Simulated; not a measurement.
# Ge: optical spectrum from first principles

Aim: the dielectric function of Ge, and the optical constants that follow from it.

Calculated with an electronic-structure code; DFT, PBE, plane-wave PAW, default files, scalar-relativistic, independent-particle optical response without local fields.

**1. The starting structure**

Symmetry: Fd-3m, No. 227, cubic system. The conventional cell has a = 5.658 Å, b = 5.658 Å, c = 5.658 Å, α = 90.00°, β = 90.00°, γ = 90.00°. Nearest to Ge lie 4 Ge at 2.45 Å.

**2. Ground state and bands**

First the ground state: is it a metal or has it a gap?

This step: DFT, PBE, plane-wave PAW, default files, scalar-relativistic, ground state.

input.yaml

```yaml
crystal:
  lattice:
    - [0.0, 2.82891, 2.82891]
    - [2.82891, 0.0, 2.82891]
    - [2.82891, 2.82891, 0.0]
  atoms:
    - { symbol: Ge, position: [0.75, 0.75, 0.75] }
    - { symbol: Ge, position: [0.5, 0.5, 0.5] }
kpoints:
  mp_grid: { grid: [7, 7, 7] }
  band_path:
    path:
      - [[0.0, 0.0, 0.0], [0.5, 0.0, 0.5], [0.5, 0.25, 0.75], [0.375, 0.375, 0.75], [0.0, 0.0, 0.0], [0.5, 0.5, 0.5], [0.625, 0.25, 0.625], [0.5, 0.25, 0.75], [0.5, 0.5, 0.5], [0.375, 0.375, 0.75]]
      - [[0.625, 0.25, 0.625], [0.5, 0.0, 0.5]]
    npoints: 5
scf:
  occupations: { method: fermi_dirac, width: 0.05 }
  n_extra_bands: 6
hamiltonian:
  xc: pbe
  pseudopotentials: { kind: paw }
output:
  forces: true
  stress: true
  populations: true
  write_bands: true
```

On the command line:

```bash
$ dft run input.yaml --threads 4 --pin off --max-ram 8192MiB --backend cpu --events-out ev --progress --plain --runs-dir out
```

Numbers of over 12 decimals in the logs are rounded to 6 here.

Log:

```text
scf.n_extra_bands = 6 over 14 filled bands (N_el = 28.0): the run solves 20 bands
Engine: dft, aarch64-unknown-linux-gnu
Pseudopotentials: kind: paw
Pseudopotential: Ge, paw, valence charge 14, recommended cutoff 420 eV (normal), Ge.paw
Functional definition: PBE
  parameter kappa = 0.804
  parameter beta = 0.066725
  exchange = pbe_x(kappa = kappa, mu = beta*pi^2/3)
  correlation = pbe_c(beta = beta)
Crystal: 2 atoms, lattice volume = 45.278 Å³
Basis set: ecut = 420 eV, 893 PW (Γ), exchange–correlation on 54×54×54 points (8 copies of the dense FFT grid, shifted against one another)
Bands: 20, of which v1, the nominal top of the filled ones, is band 14 counted from 1 (13 counted from 0)
Symmetry: 48 space group operations
Space group: Fd-3m (ITA 227), of the structure as read, at distance tolerance 3.6e-5 Å
k-points: 20 of 343
Non-local potential: Ge, projectors of the file, l = 0: 2, l = 1: 2, l = 2: 3, l = 3: 1
PAW form: soft (Blöchl's): semilocal exchange-correlation on the pseudo side does not see the compensation charge
PAW one-centre angular grid: Ge, 590 points (default); XC on 64 Gauss nodes
Initial density: superposition of atomic densities (neutral atoms: chi_scale 0, normalization atom), corrected by the library's trained network
Initial wavefunctions: pseudopotential atomic-orbital guess
Functional: x = pbe(κ = 0.804, μ = 0.219515), c = pbe(β = 0.066725)
SCF iter   1: F=—  HF=-8589.920162 eV  |F-HF|=—  |Δ(HF+E_count)|=         —  Δρ=1.13e-3  dr2=5.20e-4  ethr=1.77e-3  ⟨swp⟩=6.0  Hψ=1907  notcnv=0  defer=1
preconditioner: auto → none  [insulator: Δε(μ)=0.192 eV  Ē_g=25.184 eV  σ=0.050 eV  W_gap=0.55  n_scr=14 (ndim 8)  ℏωp=29.2 eV  f_vac=0.074  D(μ)=0.12/eV (n_scr^D=0)  ε∞_Penn≈2.3]
SCF iter   2: F=—  HF=-8589.919759 eV  |F-HF|=—  |Δ(HF+E_count)|=   4.03e-4  Δρ=8.11e-4  dr2=1.70e-4  ethr=1.86e-6  ⟨swp⟩=2.0  Hψ=815  notcnv=0  defer=7
SCF iter   3: F=—  HF=-8589.919711 eV  |F-HF|=—  |Δ(HF+E_count)|=   4.76e-5  Δρ=3.43e-4  dr2=3.20e-5  ethr=6.06e-7  ⟨swp⟩=2.0  Hψ=652  notcnv=0  defer=7
SCF iter   4: F=—  HF=-8589.919763 eV  |F-HF|=—  |Δ(HF+E_count)|=   5.18e-5  Δρ=8.93e-5  dr2=2.52e-6  ethr=1.14e-7  ⟨swp⟩=2.0  Hψ=653  notcnv=0  defer=7
iter 5 did not close the SCF: its close was put off for the readings that it lacked (scf_convergence_deferred on its scf_iter line)
SCF iter   5: F=-8589.919762 eV  HF=-8589.919762 eV  |F-HF|=4.42e-8  |Δ(HF+E_count)|=   1.53e-6  Δρ=1.31e-5  dr2=4.28e-8  ethr=9.01e-9  ⟨swp⟩=2.0  Hψ=653  notcnv=0  defer=7
SCF iter   6: F=-8589.919762 eV  HF=-8589.919762 eV  |F-HF|=1.51e-10  |Δ(HF+E_count)|=   1.23e-8  Δρ=6.20e-7  dr2=2.09e-10  ethr=1.53e-10  ⟨swp⟩=5.0  Hψ=1696  notcnv=0
SCF 1 converged in 6 iterations: F = -8589.919762 eV  dr2 = 2.09e-10
  greatest PAW one-centre occupation: 0.998 electrons in one spin orbital (limit 2), on the Ge atom at site 1 (counted from 0), in its partial waves of l = 2
NSCF: frozen V_eff on 52 k-points
SCF converged after 6 iterations
Free energy (F): -8589.919762 eV
Harris-Foulkes:  -8589.919762 eV  (|F-HF|=1.51e-10)
Internal energy: -8589.918731 eV  (E = F + TS)
E sigma→0 (E₀):  -8589.919246 eV
Entropy (-TS):   -0.001031 eV (-0.515 meV/atom)
Fermi energy:    8.629064 eV
--- Per-component energies (eV) ---
  E_band       = -298.188995
  E_kinetic    = 223.273185
  E_local      = -4941.155342  (includes V_loc(G=0)·N_el)
  E_nonlocal   = 837.296590
  E_hartree    = 2169.018660
  E_xc         = -151.294269
  E_vxc        = -129.433291  (∫ρ·V_xc dr)
  E_paw        = -4039.923564  (= ΣΔE_a)
  E_vpaw       = -626.208488  (= ΣTr[D̂ρ^β])
  E_aug_tail   = 0.000717  (compensation charges beyond the density's cutoff)
  E_ewald      = -2687.134708
  E_smearing   = -0.001031  (= −TS)
  E_closure    = -0.000000  (closes the sum)
  Σ components = -8589.919762   (vs F -8589.919762, Δ=0.00e0)
--- Forces (eV/Å), atoms counted from 1 ---
  atom   1  Ge     0.00000000    -0.00000000    -0.00000000
  atom   2  Ge    -0.00000000    -0.00000000    -0.00000000
  max |Σ_I F_I| component: 6.71e-17 eV/Å
--- Stress (GPa, compression-positive) ---
        3.640930      -0.000000       0.000000
       -0.000000       3.640930       0.000000
       -0.000000      -0.000000       3.640930
  P = ⅓ Tr σ = 3.6409 GPa (36.409 kbar)
--- Band table (eV; the first three rows and the last of 20) ---
  k-point 0: bands = [... 10 lower, -4.1932, 8.5807, 8.5807, 8.5807, 8.6107, 11.1283, 11.1283, 11.1283, ... 2 higher]
  k-point 1: bands = [... 10 lower, -3.9452, 5.8755, 8.1662, 8.1662, 9.5946, 11.6813, 11.6813, 12.3446, ... 2 higher]
  k-point 2: bands = [... 10 lower, -3.2362, 3.2489, 7.5640, 7.5640, 9.1286, 12.2988, 12.2988, 14.8574, ... 2 higher]
  k-point 19: bands = [... 10 lower, -0.7616, 0.3249, 4.3036, 5.3676, 11.2157, 13.4807, 13.9927, 14.1266, ... 2 higher]
--- Löwdin populations: 2 sites ---
  site symbol       q [e]
     0     Ge     13.9806
     1     Ge     13.9806
  spilling = 0.001388 (of n_electrons = 28.000000)
```

The job ended after 0.72 s (4 threads of Arm Neoverse V1, shared host; peak memory 0.3 GiB).

In the SCF lines HF is the Harris–Foulkes energy and dr2 the Hartree energy of the density residual, in eV; the loop may stop once dr2 is under the threshold and the program's other checks hold. Hψ counts applications of the Hamiltonian.

Read-outs, printed or worked out from the files:

```
free energy         : -8589.9198 eV
Fermi energy        : 8.629 eV
electrons           : 28
symmetry operations : 48
pressure            : 3.641 GPa
volume              : 45.28 Å³
gap on the path     : 0 eV
```

There are states at the Fermi level within the smearing, so the occupations stay smeared and the carriers get a Drude term. The cell is left with a pressure of 3.6 GPa, as it stands unrelaxed at this level.

The electronic bands at the labelled points (eV, zero at the Fermi level; # counts the bands kept):

```csv
point,#1,#2,#3,#4,#5,#6,#7,#8
Γ,-12.82,-0.05,-0.05,-0.05,-0.02,2.50,2.50,2.50
0.40 of the way,-12.17,-3.84,-1.66,-1.66,1.28,2.86,4.91,4.91
X,-8.94,-8.94,-3.12,-3.12,0.70,0.70,9.46,9.46
0.40 of the way,-8.90,-8.90,-3.46,-3.46,1.50,1.50,8.14,8.14
W,-8.84,-8.84,-3.95,-3.95,4.27,4.27,4.67,4.67
0.40 of the way,-9.20,-8.50,-4.22,-3.44,2.59,4.18,5.67,5.78
K,-9.41,-8.34,-4.38,-2.68,1.11,4.03,7.16,7.33
0.40 of the way,-11.26,-6.08,-3.57,-1.30,1.98,4.32,4.62,5.13
Γ,-12.82,-0.05,-0.05,-0.05,-0.02,2.50,2.50,2.50
0.60 of the way,-11.77,-5.62,-1.11,-1.11,0.45,3.69,3.69,6.48
L,-10.73,-7.65,-1.45,-1.45,0.13,3.69,3.69,7.08
0.40 of the way,-10.48,-7.63,-3.11,-1.84,1.50,3.66,4.57,7.39
U,-9.41,-8.34,-4.38,-2.68,1.11,4.03,7.16,7.33
0.40 of the way,-9.31,-8.41,-4.31,-3.10,1.84,4.10,6.30,6.41
W,-8.84,-8.84,-3.95,-3.95,4.27,4.27,4.67,4.67
0.40 of the way,-10.00,-7.80,-4.07,-2.70,2.72,3.46,6.14,6.37
L,-10.73,-7.65,-1.45,-1.45,0.13,3.69,3.69,7.08
0.60 of the way,-10.18,-7.71,-3.92,-2.17,1.55,4.55,5.48,6.41
K,-9.41,-8.34,-4.38,-2.68,1.11,4.03,7.16,7.33
jump to U,-9.41,-8.34,-4.38,-2.68,1.11,4.03,7.16,7.33
0.60 of the way,-9.00,-8.84,-3.53,-3.05,0.77,1.43,8.80,8.95
X,-8.94,-8.94,-3.12,-3.12,0.70,0.70,9.46,9.46
```

The electronic bands as a text plot (rows in eV, shown from -8.0 to 7.7 only):

```
    7.4 | **             ********       *  **  *    **** **  **
    6.8 |   ***     *   *          ** ** **   *         *   *
    6.1 |*                **     **          ** *   *      **
    5.5 |            ***  ****               *   * *       *
    4.8 |   *         *     ****     *      ***  **  **   ***
    4.1 |             ****  **             *   *****   * *   *
    3.5 | **         **       ***    ********    * ********
    2.8 |   *          *        *  **               *         *
    2.2 |*** **     *       **   **                  **
    1.5 | ***  **  *    * **  ***           *** *         ***  *
    0.9 |    **  **      *         ***     *   *       * *   ****
    0.2 |*     **                **   *****             *
   -0.5 | **                  ***  ***
   -1.1 |                   **  *     ***
   -1.8 | ***             **       **    ****        ******
   -2.4 |    **          *    ***          * ***    *  * * ***
   -3.1 |      ****     *                   *   *  * **   *   ***
   -3.7 |   *      *****    **       *       *   **        *   *
   -4.4 |             ******  **              **** **       ***
   -5.0 |
   -5.7 |    **                       **
   -6.4 |                   **
   -7.0 |                               *
   -7.7 |      **         **             ******     *********
         Γ       X    W  K        Γ      L     U  W     L   K|U X
```

**3. Spectrum**

The spectrum is a sum over vertical transitions between filled and empty bands at the fixed density, so many empty bands are needed.

This step: DFT, PBE, plane-wave PAW, default files, scalar-relativistic, independent-particle optical response without local fields.

input.yaml, the sections that differ from step 2:

```yaml
kpoints:
  mp_grid: { grid: [10, 10, 10] }
scf:
  occupations: { method: fermi_dirac, width: 0.05 }
output:
  optics:
    e_range: [0, 14]
    de: 0.05
    sigma: 0.1
    drude_damping: 0.05
    nscf_kmesh: { grid: [10, 10, 10] }
    bands: { spectra_wanted_up_to: 14 }
# crystal, hamiltonian: as in step 2
```

Log:

```text
[...]
Crystal: 2 atoms, lattice volume = 45.278 Å³
Basis set: ecut = 420 eV, 893 PW (Γ)
Bands: 18, of which v1, the nominal top of the filled ones, is band 14 counted from 1 (13 counted from 0)
Symmetry: 48 space group operations
[...]
k-points: 47 of 1000
[...]
SCF iter   1: F=—  HF=-8589.938211 eV  |F-HF|=—  |Δ(HF+E_count)|=         —  Δρ=1.27e-3  dr2=7.52e-4  ethr=1.77e-3  ⟨swp⟩=6.0  Hψ=4028  notcnv=0
[...]
SCF iter   7: F=-8589.937754 eV  HF=-8589.937754 eV  |F-HF|=1.82e-12  |Δ(HF+E_count)|=  1.98e-10  Δρ=9.26e-8  dr2=3.30e-12  ethr=1.00e-12  ⟨swp⟩=1.6  Hψ=2569  notcnv=0
SCF 1 converged in 7 iterations: F = -8589.937754 eV  dr2 = 3.30e-12
[...]
NSCF: frozen V_eff on 47 k-points
output.optics: what the bands over the 33 summed would add to eps1, eps2 and the energy-loss function is held between a lower and an upper bound (6 Lanczos steps). eps1, eps2 and their loss function (loss_summed_bands) are given on every row as the summed bands alone make them. Along an axis, on a row where the two bounds hold the loss function to about 1 % of the greater of itself and 0.5 % of |1/eps|, its cell (loss_completed) is given, with the completed eps1 and eps2 that it is formed of (a cell that is left empty reads nan in the table and null in the record). The two bounds hold it so along every axis on all 280 rows up to 14.000 eV. [rest of the remark cut]
SCF converged after 7 iterations
Free energy (F): -8589.937754 eV
[...]
Internal energy: -8589.937289 eV  (E = F + TS)
E sigma→0 (E₀):  -8589.937522 eV
Entropy (-TS):   -0.000465 eV (-0.233 meV/atom)
Fermi energy:    8.623341 eV
[...]
--- Band table (eV; the first three rows and the last of 47) ---
  k-point 0: bands = [... 10 lower, -4.1970, 8.5766, 8.5766, 8.5766, 8.6061, 11.1258, 11.1258, 11.1258]
  k-point 1: bands = [... 10 lower, -4.0749, 6.7136, 8.3462, 8.3462, 9.5981, 11.4339, 11.4339, 11.7148]
  k-point 2: bands = [... 10 lower, -3.7155, 4.7736, 7.9046, 7.9046, 9.4252, 11.9973, 11.9973, 13.3123]
  k-point 46: bands = [... 10 lower, -0.2218, -0.2218, 4.7384, 4.7384, 11.9533, 11.9533, 14.3194, 14.3194]
```

Elapsed: 14 s, on 4 threads; peak memory 0.95 GiB.

This step gave:

```
main peak of the optical conductivity above 1 eV, first axis : 3.819 eV
Drude plasma energy, first axis                              : 0.3299 eV
bands summed                                                 : 33
spectra valid up to                                          : 25.72 eV
program's estimate of the k-sum error in Im epsilon          : 0.11 %
electrons in the f-sum                                       : 9.791
```

Table of Im ε, any direction by photon energy; read off at these points:

```csv
photon energy (eV),"Im ε, any direction"
0.500,2.13
0.750,2.38
1.000,3.04
1.250,4.73
1.500,14.1
1.700,24.7
1.750,23.9
2.000,19.0
2.250,15.7
2.500,14.0
2.750,16.8
3.000,18.9
3.250,20.6
3.500,23.9
3.750,39.9
3.800,43.7
4.000,26.0
4.250,16.1
4.500,12.6
4.750,12.0
5.000,11.9
5.250,10.8
5.500,7.69
5.750,6.14
6.000,5.14
6.250,4.37
6.500,3.70
6.750,3.14
7.000,2.70
7.250,2.36
7.500,2.10
7.750,1.88
8.000,2.10
8.250,2.13
8.500,1.88
8.750,1.63
9.000,1.46
9.250,1.31
9.500,1.22
9.750,1.10
10.000,1.03
10.250,0.963
10.500,0.933
10.750,0.876
11.000,0.736
11.250,0.639
11.500,0.590
11.750,0.565
12.000,0.552
12.250,0.508
12.500,0.465
12.750,0.421
13.000,0.375
13.250,0.336
13.500,0.314
13.750,0.299
14.000,0.293
```

Re ε, any direction against photon energy:

photon energy (eV), Re ε, any direction and a bar from the least value:
```
      0.5       21.2 ######################
      1.0       23.9 ########################
      1.5       33.8 ##############################
      2.0       13.2 #################
      2.5       13.8 ##################
      3.0       13.7 ##################
      3.5       13.3 #################
      4.0      -15.1 
      4.5       -8.2 ####
      5.0       -5.7 ######
      5.5       -8.6 ####
      6.0       -6.8 #####
      6.5       -5.6 ######
      7.0       -4.5 ######
      7.5       -3.6 #######
      8.0       -2.6 ########
      8.5       -2.7 ########
      9.0       -2.3 ########
      9.5       -2.0 ########
     10.0       -1.7 ########
     10.5       -1.4 ########
     11.0       -1.3 ########
     11.5       -1.1 #########
     12.0       -0.9 #########
     12.5       -0.7 #########
     13.0       -0.6 #########
     13.5       -0.5 #########
     14.0       -0.3 #########
```

Table of reflectivity at normal incidence, any direction by photon energy; read off at these points:

photon energy (eV), reflectivity at normal incidence, any direction (%) and a bar from the least value:
```
    0.500       41.5 
    0.750       42.3 #
    1.000       43.8 ##
    1.250       46.4 #####
    1.500       52.0 ###########
    1.600       53.7 #############
    1.750       52.0 ###########
    2.000       47.8 #######
    2.250       44.6 ###
    2.500       43.3 ##
    2.750       46.2 #####
    3.000       47.7 #######
    3.250       49.2 ########
    3.500       51.7 ###########
    3.750       61.2 #####################
    3.950       70.2 ##############################
    4.000       70.0 ##############################
    4.250       66.8 ##########################
    4.500       62.6 ######################
    4.750       58.6 ##################
    5.000       57.1 ################
    5.250       66.1 ##########################
    5.500       67.5 ###########################
    5.650       67.6 ###########################
    5.750       67.5 ###########################
    6.000       67.3 ###########################
    6.250       67.3 ###########################
    6.500       67.5 ###########################
    6.750       67.6 ###########################
    7.000       67.3 ###########################
    7.250       66.6 ##########################
    7.500       65.4 #########################
    7.750       63.4 #######################
    8.000       55.7 ###############
    8.250       57.2 ################
    8.500       59.3 ###################
    8.750       60.6 ####################
    9.000       60.8 ####################
    9.100       60.9 ####################
    9.250       60.7 ####################
    9.500       60.1 ###################
    9.750       60.0 ###################
   10.000       59.1 ##################
   10.250       58.5 ##################
   10.500       56.8 ################
   10.750       58.0 #################
   11.000       60.7 ####################
   11.150       61.3 #####################
   11.250       61.0 ####################
   11.500       60.0 ###################
   11.750       58.1 #################
   12.000       56.5 ################
   12.250       56.8 ################
   12.500       57.0 ################
   12.750       57.4 #################
   13.000       57.7 #################
   13.250       57.4 #################
   13.500       55.7 ###############
   13.750       53.4 ############
   14.000       50.2 #########
```

Table of refractive index n and extinction k by photon energy:

| photon energy (eV) | n | k |
| --- | --- | --- |
| 0.5 | 4.61 | 0.231 |
| 1.0 | 4.89 | 0.311 |
| 1.5 | 5.93 | 1.19 |
| 2.0 | 4.27 | 2.23 |
| 2.5 | 4.09 | 1.71 |
| 3.0 | 4.30 | 2.19 |
| 3.5 | 4.51 | 2.65 |
| 4.0 | 2.74 | 4.75 |
| 4.5 | 1.84 | 3.41 |
| 5.0 | 1.94 | 3.07 |
| 5.5 | 1.21 | 3.17 |
| 6.0 | 0.930 | 2.76 |
| 6.5 | 0.747 | 2.48 |
| 7.0 | 0.611 | 2.21 |
| 7.5 | 0.535 | 1.96 |
| 8.0 | 0.614 | 1.71 |
| 8.5 | 0.545 | 1.72 |
| 9.0 | 0.458 | 1.59 |
| 9.5 | 0.416 | 1.47 |
| 10.0 | 0.381 | 1.35 |
| 10.5 | 0.373 | 1.25 |
| 11.0 | 0.308 | 1.19 |
| 11.5 | 0.277 | 1.07 |
| 12.0 | 0.283 | 0.975 |
| 12.5 | 0.258 | 0.902 |
| 13.0 | 0.230 | 0.815 |
| 13.5 | 0.221 | 0.711 |
| 14.0 | 0.238 | 0.616 |

Values under 1 per cm are given as 1. Absorption coefficient, any direction against photon energy:

```
photon energy (eV)  absorption coefficient, any direction (1/cm)
             0.500                                         11718
             1.000                                         31473
             1.500                                         1.8e5
             2.000                                         4.5e5
             2.500                                         4.3e5
             3.000                                         6.7e5
             3.500                                         9.4e5
             4.000                                         1.9e6
             4.500                                         1.6e6
             5.000                                         1.6e6
             5.500                                         1.8e6
             6.000                                         1.7e6
             6.500                                         1.6e6
             7.000                                         1.6e6
             7.500                                         1.5e6
             8.000                                         1.4e6
             8.500                                         1.5e6
             9.000                                         1.5e6
             9.500                                         1.4e6
            10.000                                         1.4e6
            10.500                                         1.3e6
            11.000                                         1.3e6
            11.500                                         1.2e6
            12.000                                         1.2e6
            12.500                                         1.1e6
            13.000                                         1.1e6
            13.500                                         9.7e5
            14.000                                         8.7e5
```

From ε follow the optical constants at some laser and lamp lines:

```
wavelength (nm)     n      k  R (%)     1/α
           1550  4.74  0.260   42.5  474 nm
            633  4.35  2.270   48.5   22 nm
            532  3.97  1.880   43.8   23 nm
            450  4.32  1.955   46.2   18 nm
            308  2.62  4.642   69.8  5.3 nm
            248  1.94  3.074   57.1  6.4 nm
            193  0.77  2.520   67.4  6.1 nm
```

A polished face would reflect 45 % of daylight and look light grey (CIE x = 0.318, y = 0.324 under D65).

**4. What came out**

```yaml
gap_on_the_path: 0 eV
main_peak_of_the_optical_conductivity_above_1_ev_first_axis: 3.82 eV
drude_plasma_energy_first_axis: 0.330 eV
```

At this level (PBE, independent particles) Ge is a semimetal or has a tiny gap, with few carriers whose number hangs on mesh and smearing, and a Drude plasma energy of 0.3 eV; it reflects 45 % at 550 nm. A polished face would reflect 45 % of daylight and look light grey (CIE x = 0.318, y = 0.324 under D65). In the base run ε includes the program's bounded estimate of what the bands above those summed add. The carriers' damping of 0.05 eV is typed, not computed; at 0.8 eV the carriers give 0 % of Im ε along the first axis; the rest comes from the sum over bands, which at low energy also holds close bands and the noise of the mesh. The gap is so small that the smearing puts carriers across it; at a true gap they would be absent, and excitons are missing too. The Fermi-Dirac width of 0.05 eV acts as an electron temperature of 580 K in the carriers' term.

[Logs are printed without paths, hosts, clocks, repeated set-up lines and the standing remarks that a program may print on its own settings, such as how far it seeks lower states.]

[Hosts, paths, dates, database ids (printed as entryN), source tags and the programs' standing remarks are cut or masked in the printed files.]
